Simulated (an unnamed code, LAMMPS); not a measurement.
# Molecular dynamics of glassy 85GeO2-15Li2O (mol %) (78 atoms)

Aim: follow glassy 85GeO2-15Li2O (mol %) (78 atoms) for a short time with forces from DFT, then look at structure and electrons in the last frame.

Main program and level: unnamed code; Kohn-Sham DFT, PBE, PAW (set soft_2), plane waves.

## Step 1: The starting structure

The cell holds 78 atoms: 22 Ge, 8 Li and 48 O. Its edges and angles: a = 10.364 Å, b = 10.364 Å, c = 10.364 Å, α = 90.0°, β = 90.0°, γ = 90.0°. 78 atoms (22 Ge, 8 Li, 48 O) placed at random at 3.6 g/cm³, melted at 4000 K for 10 ps at fixed volume with the Morse and Coulomb pair potential with partial charges (Pedone, Malavasi, Menziani, Cormack and Segre, J. Phys. Chem. B 110, 11780 (2006)). Quenched from 4000 K to 300 K at 10 K/ps and fixed volume, held 10 ps at zero pressure.

Before any run, some limits are plain. The quench rate of 10 K/ps is orders of magnitude faster than experiment, which tends to freeze in extra defects. The network of bonds at the start is that of the classical potential that made the cell, and needn't be the one that DFT or experiment would give. The Brillouin zone is sampled at Γ only, in a cell whose shortest periodic width is 10 Å.

## Step 2: Making the structure

A classical potential supplies the starting structure, since it reaches far longer times than DFT.

This step: classical MD, Morse and Coulomb pair potential with partial charges (Pedone, Malavasi, Menziani, Cormack and Segre, J. Phys. Chem. B 110, 11780 (2006)) (LAMMPS 22 Jul 2025 - Update 4).

File in.lmp:

```
# melt-quench of Ge22Li8O48
units metal
atom_style charge
boundary p p p
region box block 0 10.3772 0 10.3772 0 10.3772
create_box 3 box
mass 1 72.6300   # Ge
mass 2 6.9400   # Li
mass 3 15.9990   # O
create_atoms 1 random 22 619084 NULL overlap 1.5 maxtry 2000
create_atoms 2 random 8 619091 NULL overlap 1.5 maxtry 2000
create_atoms 3 random 48 619098 NULL overlap 1.5 maxtry 2000
pair_style hybrid/overlay pedone 5.5 coul/long 8.0
pair_coeff * * coul/long
pair_coeff 1 3 pedone 0.158118 2.294230 2.261313 5   # Ge-O
pair_coeff 2 3 pedone 0.001114 3.429506 2.681360 1   # Li-O
pair_coeff 3 3 pedone 0.042395 1.379316 3.618701 22   # O-O
set type 1 charge 2.4
set type 2 charge 0.6
set type 3 charge -1.2
kspace_style pppm 1.0e-4
neigh_modify delay 0 every 1 check yes
thermo_style custom step time temp pe press density
thermo_modify norm yes
timestep 0.002
thermo 100
min_style cg
minimize 1e-4 1e-4 200 2000
reset_timestep 0
velocity all create 4000 619085 mom yes dist gaussian
fix lim all nve/limit 0.05
fix lan all langevin 4000 4000 0.2 619086 zero yes
thermo 500
run 1000 post no
# [... 7 lines left out ...]
fix md all nvt temp 4000 300 0.2
run 185000 post no
unfix md
thermo 1666
fix md all npt temp 300 300 0.2 iso 0 0 2
run 5000 post no
unfix md
write_dump all custom glass.dump id type xs ys zs modify sort id
```

Command:

```
> lmp -in in.lmp -log none -nocite
```

Numbers of over 12 decimals in the logs are rounded to 6 here.

What it wrote:

```text
LAMMPS (22 Jul 2025 - Update 4)
Created orthogonal box = (0 0 0) to (10.3772 10.3772 10.3772)
Created 22 atoms
Created 8 atoms
Created 48 atoms
PPPM initialization ...
  G vector (1/distance) = 0.38690341
  grid = 12 12 12
  estimated relative force accuracy = 4.6469425e-05
   Step          Time           Temp          PotEng         Press         Density
         0   0              0             -1.3377061      557977.8       3.5980139
        71   0.142          0             -14.515052     -27678.735      3.5980139
Minimization stats:
  Stopping criterion = energy tolerance
[... 17 lines left out ...]
[... 1 line left out ...]
   Step          Time           Temp          PotEng         Press         Density
[... 12 lines left out ...]
   Step          Time           Temp          PotEng         Press         Density
[... 1 line left out ...]
    191590   383.18         285.75347     -14.619449     -5722.7025      3.5736384
    193256   386.512        304.32439     -14.621379      13223.177      3.6180236
    194922   389.844        268.40698     -14.624032     -19812.59       3.5260793
    196000   392            345.83765     -14.62724       7487.5404      3.6116926
```

## Step 3: Single point at the start

A single point comes first, to see the forces before anything moves.

File input.yaml:

```yaml
crystal:
  lattice:
    - [10.36408, 0.0, 0.0]
    - [0.0, 10.36408, 0.0]
    - [0.0, 0.0, 10.36408]
  atoms:
    - { symbol: Ge, position: [0.98795, 0.98284, 0.34205] }
    - { symbol: Ge, position: [0.64539, 0.64199, 0.44172] }
    - { symbol: Ge, position: [0.27933, 0.99261, 0.66214] }
    - { symbol: Ge, position: [0.32802, 0.10093, 0.95235] }
    - { symbol: Ge, position: [0.58936, 0.05615, 0.16336] }
    - { symbol: Ge, position: [0.29177, 0.82302, 0.10745] }
    - { symbol: Ge, position: [0.31062, 0.30202, 0.69423] }
    - { symbol: Ge, position: [0.53008, 0.33508, 0.45959] }
    - { symbol: Ge, position: [0.5267, 0.38947, 0.89888] }
    - { symbol: Ge, position: [0.3744, 0.36182, 0.1931] }
    - { symbol: Ge, position: [0.54084, 0.6952, 0.92646] }
    - { symbol: Ge, position: [0.81018, 0.22998, 0.83948] }
    - { symbol: Ge, position: [0.08261, 0.296, 5.0e-05] }
    - { symbol: Ge, position: [0.75507, 0.10582, 0.5508] }
    - { symbol: Ge, position: [0.82863, 0.28354, 0.21212] }
    - { symbol: Ge, position: [0.85215, 0.97031, 0.03724] }
    - { symbol: Ge, position: [0.02104, 0.83038, 0.79902] }
    - { symbol: Ge, position: [0.75991, 0.59829, 0.15363] }
    - { symbol: Ge, position: [0.43034, 0.88292, 0.3877] }
    - { symbol: Ge, position: [0.71385, 0.82851, 0.68363] }
    - { symbol: Ge, position: [0.1987, 0.52545, 0.38497] }
    - { symbol: Ge, position: [0.0689, 0.59854, 0.10423] }
    - { symbol: Li, position: [0.2437, 0.10254, 0.20941] }
    - { symbol: Li, position: [0.19584, 0.2042, 0.46196] }
    - { symbol: Li, position: [0.91425, 0.68757, 0.37611] }
    - { symbol: Li, position: [0.07075, 0.26959, 0.28964] }
    - { symbol: Li, position: [0.155, 0.79664, 0.51407] }
    - { symbol: Li, position: [0.9979, 0.30959, 0.51489] }
    - { symbol: Li, position: [0.20964, 0.60994, 0.68552] }
    - { symbol: Li, position: [0.0498, 0.48597, 0.80639] }
    - { symbol: O, position: [0.8078, 0.09522, 0.93338] }
    - { symbol: O, position: [0.14233, 0.89779, 0.69809] }
    - { symbol: O, position: [0.17218, 0.71975, 0.07469] }
    - { symbol: O, position: [0.95403, 0.30916, 0.88146] }
    - { symbol: O, position: [0.87552, 0.84845, 0.72407] }
    - { symbol: O, position: [0.46652, 0.39058, 0.05868] }
    - { symbol: O, position: [0.67774, 0.97319, 0.61895] }
    - { symbol: O, position: [0.61486, 0.78375, 0.81026] }
    - { symbol: O, position: [0.18875, 0.19376, 0.92104] }
    - { symbol: O, position: [0.24385, 0.63352, 0.50373] }
    - { symbol: O, position: [0.91895, 0.98299, 0.186] }
    - { symbol: O, position: [0.41397, 0.29221, 0.82528] }
    - { symbol: O, position: [0.32412, 0.8518, 0.27028] }
    - { symbol: O, position: [0.52063, 0.99433, 0.30146] }
    - { symbol: O, position: [0.67427, 0.32246, 0.85442] }
    - { symbol: O, position: [0.02426, 0.83906, 0.39544] }
    - { symbol: O, position: [0.41241, 0.34543, 0.5704] }
    - { symbol: O, position: [0.25561, 0.98534, 0.05139] }
    - { symbol: O, position: [0.9802, 0.90499, 0.93876] }
    - { symbol: O, position: [0.3614, 0.01156, 0.8081] }
    - { symbol: O, position: [0.24363, 0.2753, 0.15035] }
    - { symbol: O, position: [0.3493, 0.93912, 0.52345] }
    - { symbol: O, position: [0.70323, 0.17505, 0.18485] }
    - { symbol: O, position: [0.19287, 0.4097, 0.72494] }
    - { symbol: O, position: [0.85812, 0.0436, 0.44027] }
    - { symbol: O, position: [0.46643, 0.29438, 0.31186] }
    - { symbol: O, position: [0.69304, 0.93438, 0.09563] }
    - { symbol: O, position: [0.41765, 0.77411, 0.01084] }
    - { symbol: O, position: [0.74613, 0.64772, 0.30843] }
    - { symbol: O, position: [0.11775, 0.08426, 0.34472] }
    - { symbol: O, position: [0.60082, 0.48323, 0.43924] }
    - { symbol: O, position: [0.3234, 0.49921, 0.27224] }
    - { symbol: O, position: [0.88708, 0.30549, 0.36223] }
    - { symbol: O, position: [0.77425, 0.43481, 0.15085] }
    - { symbol: O, position: [0.63855, 0.64496, 0.04335] }
    - { symbol: O, position: [0.52844, 0.75703, 0.41593] }
    - { symbol: O, position: [0.08691, 0.57498, 0.27859] }
    - { symbol: O, position: [0.49821, 0.55208, 0.85544] }
    - { symbol: O, position: [0.71242, 0.70441, 0.57599] }
    - { symbol: O, position: [0.25409, 0.15538, 0.63128] }
    - { symbol: O, position: [0.91219, 0.6402, 0.10344] }
    - { symbol: O, position: [0.10491, 0.46082, 0.02723] }
    - { symbol: O, position: [0.82934, 0.18514, 0.67964] }
    - { symbol: O, position: [0.63532, 0.21493, 0.50241] }
    - { symbol: O, position: [0.96882, 0.25145, 0.12733] }
    - { symbol: O, position: [0.15323, 0.37728, 0.43662] }
    - { symbol: O, position: [0.05327, 0.67366, 0.80733] }
    - { symbol: O, position: [0.46891, 0.10352, 0.05217] }
kpoints:
  mp_grid: { grid: [1, 1, 1] }
hamiltonian:
  xc: pbe
scf:
  occupations: { method: fermi_dirac, width: 0.078 }
output:
  forces: true
  stress: true
```

Command:

```
> dft run input.yaml --threads 4 --pin off --max-ram 8192MiB --backend cpu --events-out ev --progress --plain --runs-dir out
```

What it wrote:

```text
Engine: dft, aarch64-unknown-linux-gnu
Pseudopotentials: kind: paw
Pseudopotential: Ge, paw, valence charge 14, recommended cutoff 420 eV (normal), Ge.paw
Pseudopotential: Li, paw, valence charge 3, recommended cutoff 420 eV (normal), Li.paw
Pseudopotential: O, paw, valence charge 6, recommended cutoff 420 eV (normal), O.paw
[... 5 lines on functional and potentials left out ...]
Crystal: 78 atoms, lattice volume = 1113.249 Å³
Basis set: ecut = 420 eV, 21823 PW (Γ), exchange–correlation on 144×144×144 points (8 copies of the dense FFT grid, shifted against one another)
Bands: 388, of which v1, the nominal top of the filled ones, is band 310 counted from 1 (309 counted from 0)
Symmetry: 1 space group operations
Space group: P1 (ITA 1), of the structure as read, at distance tolerance 1.0e-4 Å
k-points: 1
[... 7 lines on functional and potentials left out ...]
Initial density: superposition of atomic densities (neutral atoms: chi_scale 0, normalization atom), corrected by the library's trained network
Initial wavefunctions: pseudopotential atomic-orbital guess
Functional: x = pbe(κ = 0.804, μ = 0.219515), c = pbe(β = 0.066725)
SCF iter   1: F=—  HF=-123361.025113 eV  |F-HF|=—  |Δ(HF+E_count)|=         —  Δρ=2.69e-3  dr2=9.85e-2  ethr=1.77e-3  ⟨swp⟩=6.0  Hψ=1530  notcnv=0  defer=42
preconditioner: auto → Resta (q_TF=auto, 2.475 Å⁻¹)  ε∞=2.7  [insulator: Δε(μ)=1.595 eV  Ē_g=20.864 eV  σ=0.078 eV  W_gap=1.00  n_scr=256 (ndim 8)  ℏωp=27.4 eV  f_vac=0.234  D(μ)=0.00/eV (n_scr^D=0)  ε∞_Penn≈2.7]
SCF iter   2: F=—  HF=-123361.016749 eV  |F-HF|=—  |Δ(HF+E_count)|=   8.36e-3  Δρ=1.47e-3  dr2=2.00e-2  ethr=1.59e-5  ⟨swp⟩=2.0  Hψ=489  notcnv=0  defer=62
SCF iter   3: F=—  HF=-123361.017643 eV  |F-HF|=—  |Δ(HF+E_count)|=   8.94e-4  Δρ=6.62e-4  dr2=5.93e-3  ethr=3.23e-6  ⟨swp⟩=2.0  Hψ=503  notcnv=0  defer=34
automatic band count: iteration 3 solves 360 bands in place of 388: the levels show a gap, and the empty bands left out lie too high to hold charge; the band table lists the bands solved (type scf.n_extra_bands for more)
SCF iter   4: F=—  HF=-123361.017346 eV  |F-HF|=—  |Δ(HF+E_count)|=   2.97e-4  Δρ=1.89e-4  dr2=4.51e-4  ethr=9.56e-7  ⟨swp⟩=2.0  Hψ=470  notcnv=0  defer=34
SCF iter   5: F=—  HF=-123361.017435 eV  |F-HF|=—  |Δ(HF+E_count)|=   8.92e-5  Δρ=1.30e-4  dr2=1.65e-4  ethr=7.27e-8  ⟨swp⟩=2.0  Hψ=504  notcnv=0  defer=34
SCF iter   6: F=—  HF=-123361.017416 eV  |F-HF|=—  |Δ(HF+E_count)|=   1.95e-5  Δρ=2.87e-5  dr2=8.17e-6  ethr=2.66e-8  ⟨swp⟩=2.0  Hψ=473  notcnv=0  defer=34
SCF iter   7: F=—  HF=-123361.018843 eV  |F-HF|=—  |Δ(HF+E_count)|=   1.43e-3  Δρ=1.59e-5  dr2=2.38e-6  ethr=1.32e-9  ⟨swp⟩=2.0  Hψ=671  notcnv=0  defer=40
SCF iter   8: F=—  HF=-123361.018844 eV  |F-HF|=—  |Δ(HF+E_count)|=   6.13e-7  Δρ=4.78e-6  dr2=2.33e-7  ethr=3.84e-10  ⟨swp⟩=2.0  Hψ=577  notcnv=0  defer=40
SCF iter   9: F=-123361.018844 eV  HF=-123361.018844 eV  |F-HF|=6.58e-9  |Δ(HF+E_count)|=   1.61e-7  Δρ=2.09e-6  dr2=4.86e-8  ethr=1.61e-11  ⟨swp⟩=4.0  Hψ=1128  notcnv=0
SCF 1 converged in 9 iterations: F = -123361.018844 eV  dr2 = 4.86e-8
  greatest PAW one-centre occupation: 1.000 electrons in one spin orbital (limit 2), on the Li atom at site 23 (counted from 0), in its partial waves of l = 0
SCF converged after 9 iterations
Free energy (F): -123361.018844 eV
Harris-Foulkes:  -123361.018844 eV  (|F-HF|=6.58e-9)
Internal energy: -123361.018521 eV  (E = F + TS)
E sigma→0 (E₀):  -123361.018682 eV
Entropy (-TS):   -0.000323 eV (-0.004 meV/atom)
Fermi energy:    4.712032 eV
--- Per-component energies (eV) ---
  E_band       = -6433.185766
  E_kinetic    = 11092.779593
  E_local      = -94611.056675  (includes V_loc(G=0)·N_el)
  E_nonlocal   = 11445.616839
  E_hartree    = 40318.170036
  E_xc         = -5255.301213
  E_vxc        = -6012.473266  (∫ρ·V_xc dr)
  E_paw        = -52378.093625  (= ΣΔE_a)
  E_vpaw       = -8984.518935  (= ΣTr[D̂ρ^β])
  E_aug_tail   = 0.128324  (compensation charges beyond the density's cutoff)
  E_ewald      = -33973.261800
  E_smearing   = -0.000323  (= −TS)
  E_closure    = 0.000000  (closes the sum)
  Σ components = -123361.018844   (vs F -123361.018844, Δ=0.00e0)
--- Forces (eV/Å), atoms counted from 1 ---
  atom   1  Ge    -1.05591895     1.84259941    -0.60584622
  atom   2  Ge    -2.20881071    -0.39399287    -0.50506215
  atom   3  Ge    -0.52673708     0.72441986     2.46134748
  atom   4  Ge     1.06628972    -0.73957192    -0.14990257
  atom   5  Ge     1.03979005    -0.51209340    -1.35840992
  atom   6  Ge     1.04856700     2.05550357    -0.37029366
  atom   7  Ge    -0.90229965     1.41052514    -0.06826596
  atom   8  Ge     0.52679558    -0.52546770    -0.50289322
  atom   9  Ge    -0.29309578     0.80752501     1.85663893
  atom  10  Ge    -0.27301454     1.71292211    -0.10879293
  atom  11  Ge    -1.28264346     0.86471280     0.49547704
  atom  12  Ge     1.31797948    -0.52142614     0.50272299
  atom  13  Ge    -1.50143223    -0.34347363     1.94143553
  atom  14  Ge    -0.44757817     0.58306053    -0.28286609
[...]
atom  77  O      1.41856078    -2.81416690    -0.27924723
  atom  78  O      0.30992717     0.92011210    -0.38206868
  max |Σ_I F_I| component: 5.58e-5 eV/Å
--- Stress (GPa, compression-positive) ---
        6.486187       0.941287       2.017074
        0.941289       7.897276      -0.906974
        2.017073      -0.906974       6.152583
  P = ⅓ Tr σ = 6.8453 GPa (68.453 kbar)
```

Wall time 19 s (4 threads of Arm Neoverse N1, shared host); peak memory 1.5 GiB; 72 s of CPU time.

Numbers from this run:

* free energy: -123361.0188 eV
* free energy per atom: -1581.5515 eV/atom
* SCF cycles: 9
* pressure: 6.845 GPa
* r.m.s. force component: 1.172 eV/Å
* longest force: 4.455 eV/Å
* Fermi energy: 4.712 eV

The r.m.s. force component of 1.2 eV/Å and the pressure of 6.8 GPa set the starting point.

Neighbours are counted within 2.08 Å (O-Ge), 2.58 Å (O-Li).

Length of the force by element and coordination:

```tsv
element	coordination	atoms	mean length of the force (eV/Å)	spread	least	most
Ge	all	22	1.90	0.780	0.677	3.64
Li	all	8	0.661	0.302	0.295	1.31
Li	2	1	0.888	0	0.888	0.888
Li	3	4	0.785	0.303	0.593	1.31
Li	4	2	0.482	0.165	0.317	0.647
Li	5	1	0.295	0	0.295	0.295
O	all	48	1.94	0.944	0.312	4.46
O	2	31	1.68	0.851	0.312	4.34
O	3	15	2.37	0.957	0.860	4.46
O	4	2	2.78	0.442	2.34	3.23
```

(Part 1 of 2 ends here.)

[Logs are printed without paths, hosts, clocks, repeated set-up lines and the standing remarks that a program may print on its own settings, such as how far it seeks lower states.]

[Hosts, paths, dates, database ids (printed as entryN), source tags and the programs' standing remarks are cut or masked in the printed files.]
